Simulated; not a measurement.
# Magnetic state of CsFe2As2 from several starts

Aim: find out whether CsFe2As2 carries moments, and which collinear order costs least.

Program: an electronic-structure code. Level of theory: PBEsol; plane-wave spin-polarised DFT, collinear, PAW, self-consistent single point; PAW set soft_1. Results are calculated unless marked as measured.

Report form: the programs' logs are mostly left out.

In doubt: couplings from runs with rigid moments are approximate, which bears on exchange couplings and what follows from them.

## Step 1: Set-up

The structure is tetragonal, space group I4/mmm (No. 139). Conventional cell: a = 3.672 Å, b = 3.672 Å, c = 16.013 Å, α = 90.00°, β = 90.00°, γ = 90.00°. Nearest to Cs lie 8 As at 3.60 Å and 4 Cs at 3.67 Å. Fe has 4 As at 2.38 Å and 4 Fe at 2.60 Å nearest. Nearest to As lie 4 Fe at 2.38 Å and 4 Cs at 3.60 Å. Farther neighbours are not listed.

Coordinates:

```cif
data_structure
_symmetry_space_group_name_H-M 'P 1'
_symmetry_Int_Tables_number 1
_cell_length_a 8.4169
_cell_length_b 8.4169
_cell_length_c 8.4169
_cell_angle_alpha 154.803
_cell_angle_beta 154.803
_cell_angle_gamma 35.933
_cell_volume 107.94
loop_
_atom_site_label
_atom_site_type_symbol
_atom_site_fract_x
_atom_site_fract_y
_atom_site_fract_z
_atom_site_occupancy
Cs1 Cs 0.00000 0.00000 0.00000 1
Fe2 Fe 0.75000 0.25000 0.50000 1
Fe3 Fe 0.25000 0.75000 0.50000 1
As4 As 0.65563 0.65563 0.00000 1
As5 As 0.34437 0.34437 0.00000 1
```

## Step 2: Order 1, typed as ferro ++

The first start has every moment pointing the same way.

input.yaml reads:

```yaml
crystal:
  lattice:
    - [-1.8358357573, 1.8358357573, 8.0064421533]
    - [1.8358357573, -1.8358357573, 8.0064421533]
    - [1.8358357573, 1.8358357573, -8.0064421533]
  atoms:
    - { symbol: Cs, position: [0.0, 0.0, 0.0] }
    - { symbol: Fe, position: [0.75, 0.25, 0.5], spin: 2.8 }
    - { symbol: Fe, position: [0.25, 0.75, 0.5], spin: 2.8 }
    - { symbol: As, position: [0.65563212, 0.65563212, 0.0] }
    - { symbol: As, position: [0.34436788, 0.34436788, 0.0] }
magnetization:
  spin_polarized: true
kpoints:
  mp_grid: { grid: [16, 16, 16] }
hamiltonian:
  xc: pbesol
  pseudopotentials: { kind: paw, paw: { folder: soft_1 }, xc_functional: pbe }
scf:
  occupations: { method: fermi_dirac, width: 0.1 }
  lower_state_search: "off"
checkpoint:
  write: ground.run
  compress: false
  write_wavefunctions: false
  write_every: 100000
```

The run is started by

```sh
dft run input.yaml --threads 4 --pin off --max-ram 8192MiB --backend cpu --events-out ev --progress --plain --runs-dir out
```

Wall time 2 min (4 threads of Arm Neoverse V1, shared host); peak memory 2 GiB; 8 min of CPU time.

Site moment by atom:

```
atom  site moment (μB)
 Cs1             -0.01
 Fe2              1.14
 Fe3              1.14
 As4             -0.08
 As5             -0.08
```

The run ends ferromagnetic, with moments up to 1.14 μB.

## Step 3: Start 2: antiferro +−

Opposed moments come next; the k mesh has the same density, so that energies compare.

Changes to input.yaml since step 2:

```diff
@@ -8,3 +8,3 @@
     - { symbol: Fe, position: [0.75, 0.25, 0.5], spin: 2.8 }
-    - { symbol: Fe, position: [0.25, 0.75, 0.5], spin: 2.8 }
+    - { symbol: Fe, position: [0.25, 0.75, 0.5], spin: -2.8 }
     - { symbol: As, position: [0.65563212, 0.65563212, 0.0] }
```

Wall time 3.6 min (4 threads); peak memory 2.2 GiB.

Site moment by atom:

```
atom  site moment (μB)
 Cs1              0.00
 Fe2              1.59
 Fe3             -1.58
 As4              0.00
 As5              0.00
```

The run ends antiferromagnetic, with moments up to 1.59 μB, 14.6 meV an atom above the first run in free energy.

## Step 4: Order 3, typed as antiferro q=(0,0,1/2) +−+−

Wavevectors q are in fractions of the reciprocal vectors of the first cell as typed.

This order needs a doubled cell of 10 atoms.

input.yaml, the sections that differ from step 3:

```yaml
crystal:
  lattice:
    - [-1.8358357573, 1.8358357573, 8.0064421533]
    - [1.8358357573, -1.8358357573, 8.0064421533]
    - [3.6716715146, 3.6716715146, -16.0128843066]
  atoms:
    - { symbol: Cs, position: [0.0, 0.0, 0.0] }
    - { symbol: Cs, position: [0.0, 0.0, 0.5] }
    - { symbol: Fe, position: [0.75, 0.25, 0.25], spin: 2.8 }
    - { symbol: Fe, position: [0.75, 0.25, 0.75], spin: -2.8 }
    - { symbol: Fe, position: [0.25, 0.75, 0.25], spin: 2.8 }
    - { symbol: Fe, position: [0.25, 0.75, 0.75], spin: -2.8 }
    - { symbol: As, position: [0.65563212, 0.65563212, 0.0] }
    - { symbol: As, position: [0.65563212, 0.65563212, 0.5] }
    - { symbol: As, position: [0.34436788, 0.34436788, 0.0] }
    - { symbol: As, position: [0.34436788, 0.34436788, 0.5] }
kpoints:
  mp_grid: { grid: [16, 16, 8] }
# magnetization, hamiltonian, scf, checkpoint: as in step 3
```

The job ended after 5.5 min (4 threads; peak memory 6 GiB).

Site moment by atom:

```
atom  site moment (μB)
 Cs1              0.00
 Cs2              0.00
 Fe3              1.32
 Fe4             -1.32
 Fe5              1.32
 Fe6             -1.32
 As7              0.00
 As8              0.00
 As9              0.00
As10              0.00
```

The run ends antiferromagnetic, with moments up to 1.32 μB, 8.50 meV an atom above the first run in free energy.

## Step 5: Run 4 (antiferro q=(0,1/2,0) +−+−)

This order needs a doubled cell of 10 atoms.

This run holds the same structure in another cell (b 8.417 → 16.834 Å, c 16.834 → 8.417 Å).

input.yaml, the sections that differ from step 4:

```yaml
crystal:
  lattice:
    - [-1.8358357573, 1.8358357573, 8.0064421533]
    - [3.6716715146, -3.6716715146, 16.0128843066]
    - [1.8358357573, 1.8358357573, -8.0064421533]
  atoms:
    - { symbol: Cs, position: [0.0, 0.0, 0.0] }
    - { symbol: Cs, position: [0.0, 0.5, 0.0] }
    - { symbol: Fe, position: [0.75, 0.125, 0.5], spin: 2.8 }
    - { symbol: Fe, position: [0.75, 0.625, 0.5], spin: -2.8 }
    - { symbol: Fe, position: [0.25, 0.375, 0.5], spin: 2.8 }
    - { symbol: Fe, position: [0.25, 0.875, 0.5], spin: -2.8 }
    - { symbol: As, position: [0.65563212, 0.32781606, 0.0] }
    - { symbol: As, position: [0.65563212, 0.82781606, 0.0] }
    - { symbol: As, position: [0.34436788, 0.17218394, 0.0] }
    - { symbol: As, position: [0.34436788, 0.67218394, 0.0] }
kpoints:
  mp_grid: { grid: [16, 8, 16] }
# magnetization, hamiltonian, scf, checkpoint: as in step 4
```

Wall time 6.4 min (4 threads); peak memory 7.5 GiB.

Residual by cycle:

cycle, log10 residual and a bar from the least value:
```
        1        1.1 ##############################
        3        0.3 ##########################
        5       -0.6 #####################
        6       -1.4 ################
        8       -2.6 #########
       10       -3.3 #####
       12       -3.3 #####
       14       -3.2 ######
       16       -2.1 ############
       17       -2.8 ########
       19       -3.8 ###
       21       -4.2
```

The run was cut off at its time limit.

After 21 cycles the residual stands at 5.9e-5.

The program's message: “Error: SIGTERM received: cancelled by the caller after 21 completed SCF iterations”

## Step 6: Ranking

Lowest of the starts tried; no proof of the ground state. Ranking, by row:

```
               typed order        final state  order kept  energy over the lowest (meV an atom)  energy (meV a magnetic atom)  largest moment (μB)  net moment (μB a cell)  atoms
                  ferro ++      ferromagnetic         yes                                     0                             0                1.135                   1.999      5
antiferro q=(0,0,1/2) +-+-  antiferromagnetic         yes                                 8.501                         21.25                1.319                       0     10
              antiferro +-  antiferromagnetic         yes                                 14.62                         36.56                1.586                   0.003      5
```

## Step 7: Against a Heisenberg model

Couplings from a run on the lowest state (rigid moments), for some of the shells:

```
 pair  distance (Å)  mean J (meV)  range within the shell (meV)
Fe–Fe          2.60          3.07                             0
Fe–Fe          3.67        -0.239                             0
Fe–Fe          5.19         0.496                             0
Fe–Fe          5.81        0.0575                             0
Fe–Fe          7.34        -0.389                             0
Fe–Fe          7.79        -0.109                             0
Fe–Fe          8.01       -0.0218                             0
Fe–Fe          8.21        -0.267                             0
```

With E = −Σ J e·e over ordered pairs, summed pair by pair out to 11.47 Å, the orders cost (meV a magnetic atom):

```
               typed order  self-consistent  from the couplings
                  ferro ++              0.0                 0.0
antiferro q=(0,0,1/2) +-+-             21.3                 7.1
              antiferro +-             36.6                25.0
```

## Step 8: Results

```
lowest of the finished runs       : ferromagnetic (typed ferro ++)
largest site moment in that state : 1.14 μB
net moment a cell in that state   : 2 μB
next state                        : antiferromagnetic, 21.3 meV a magnetic atom higher
```

What this shows: Of the runs that finished, the ferromagnetic state from the start «ferro ++» lies lowest, with moments up to 1.14 μB, 21 meV a magnetic atom below the next, an antiferromagnetic state. A coupling run on the lowest state with moments reads a negative rotation (-0.68 meV a cell at q = (-0.50, -0.50, -0.50) of its cell, a point of a coarse mesh), so another order, collinear or not, may lie lower; for orders in the ranking the self-consistent energies outweigh this reading. The couplings rank the orders as the self-consistent runs do; the largest miss is 14.1 meV, on an order at 21.3 meV. Not in the ranking, since the run did not finish: «antiferro q=(0,1/2,0) +−+−». When it was cut, «antiferro q=(0,1/2,0) +−+−» had a Harris–Foulkes energy 3.9 meV an atom below the lowest ranked state, so the ranking may miss the ground state. These are free energies at a smearing of 0.1 eV.

Caveats: Only free energies at a smearing of 0.1 eV are compared; with states at the Fermi level the differences shift at zero width. Only the starts of this study were tried; further patterns, canted and longer-period orders are not in the ranking. The cell is a computed entry of a database, at its computed volume; whether it is the phase that this substance takes at low temperature was not checked, so the results belong to this structure alone. The program's own search for lower states was off in the run that this rests on.

[Logs and program files are shortened in this print: banners, set-up blocks, solver, clock and traceback lines can be left out without a mark of their own.]

[Logs are printed without paths, hosts, clocks, repeated set-up lines and the standing remarks that a program may print on its own settings, such as how far it seeks lower states.]

[Hosts, paths, dates, database ids (printed as entryN), source tags and the programs' standing remarks are cut or masked in the printed files.]

[Where a cell is said to come from a database of computed structures, the database is the Materials Project.]
